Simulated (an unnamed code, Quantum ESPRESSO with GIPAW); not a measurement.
# Al2O3 (Corundum): reducing one 27Al shielding tensor by hand

A GIPAW calculation (PBE, plane-wave PAW, Quantum ESPRESSO with GIPAW in a patched development version; no macroscopic shape term) gives this shielding tensor, in ppm and Cartesian axes, for one Al site of Al2O3 (Corundum) (atom 1; AlO6; site symmetry 3):

```
    537.12        2.06        0.00
     -2.06      537.12        0.00
      0.00        0.00      525.10
```

The cell is the R-3c form of a database entry, static and at 0 K.

**Task.** Find the isotropic shielding, the principal values, span and skew, and the reduced anisotropy and asymmetry.

1. The isotropic value is a third of the trace: (537.12 + 537.12 + 525.10) / 3 = 533.1 ppm.

2. Line positions depend to first order on the symmetric part alone, (σ + σᵀ)/2. The antisymmetric part, at most 2.1 ppm here, drops out. Less the isotropic value, the symmetric part is

```
      4.01        0.00        0.00
      0.00        4.01        0.00
      0.00        0.00       -8.01
```

3. For this traceless matrix D, let p = tr(D²)/6 = 16.05 and q = det(D)/2 = -64.32. With φ = arccos(q / p^(3/2)) / 3 = 60.00°, the eigenvalues are 2√p cos(φ + 120°·m): 4.0, 4.0 and -8.0. So σ11 = 525.1, σ22 = 537.1 and σ33 = 537.1 ppm.

4. Span Ω = σ33 − σ11 = 12.0 ppm. Skew κ = 3(σ_iso − σ22)/Ω = -1.00.

5. In the Haeberlen order, zz is the value farthest from σ_iso (525.1), yy the nearest (537.1). The reduced anisotropy is σ_zz − σ_iso = -8.0 ppm and η = (σ_yy − σ_xx)/(σ_zz − σ_iso) = 0.00. η = 0 and κ = ±1 follow from the axis through the site.

6. From the shielding alone, a static powder pattern of a rigid site is 12.0 ppm wide, with its peak 0.0 ppm from the most shielded edge; the quadrupolar coupling of this nucleus reshapes it and can swamp it.

Measured cost of this study's runs, whether or not they are used above (PBE, Al2O3, 10 atoms, k-mesh 4×4×4, cutoff 55 Ry), all on 8 MPI ranks of Arm Neoverse V1, shared host:

| program | run | wall time |
| --- | --- | --- |
| Quantum ESPRESSO's pw.x | SCF | 49 s |
| Quantum ESPRESSO's gipaw.x | NMR shieldings | 3.1 min |

Each time is that of one step. Some steps read the files of earlier runs, which need not all be listed here.

[Banner, clock, file and message-heading lines were taken out of the pw.x and gipaw.x logs.]

[Logs are printed without paths, hosts, clocks, repeated set-up lines and the standing remarks that a program may print on its own settings, such as how far it seeks lower states.]

[Hosts, paths, dates, database ids (printed as entryN), source tags and the programs' standing remarks are cut or masked in the printed files.]

[This study's Quantum ESPRESSO runs used a patched development version (8.0dev).]
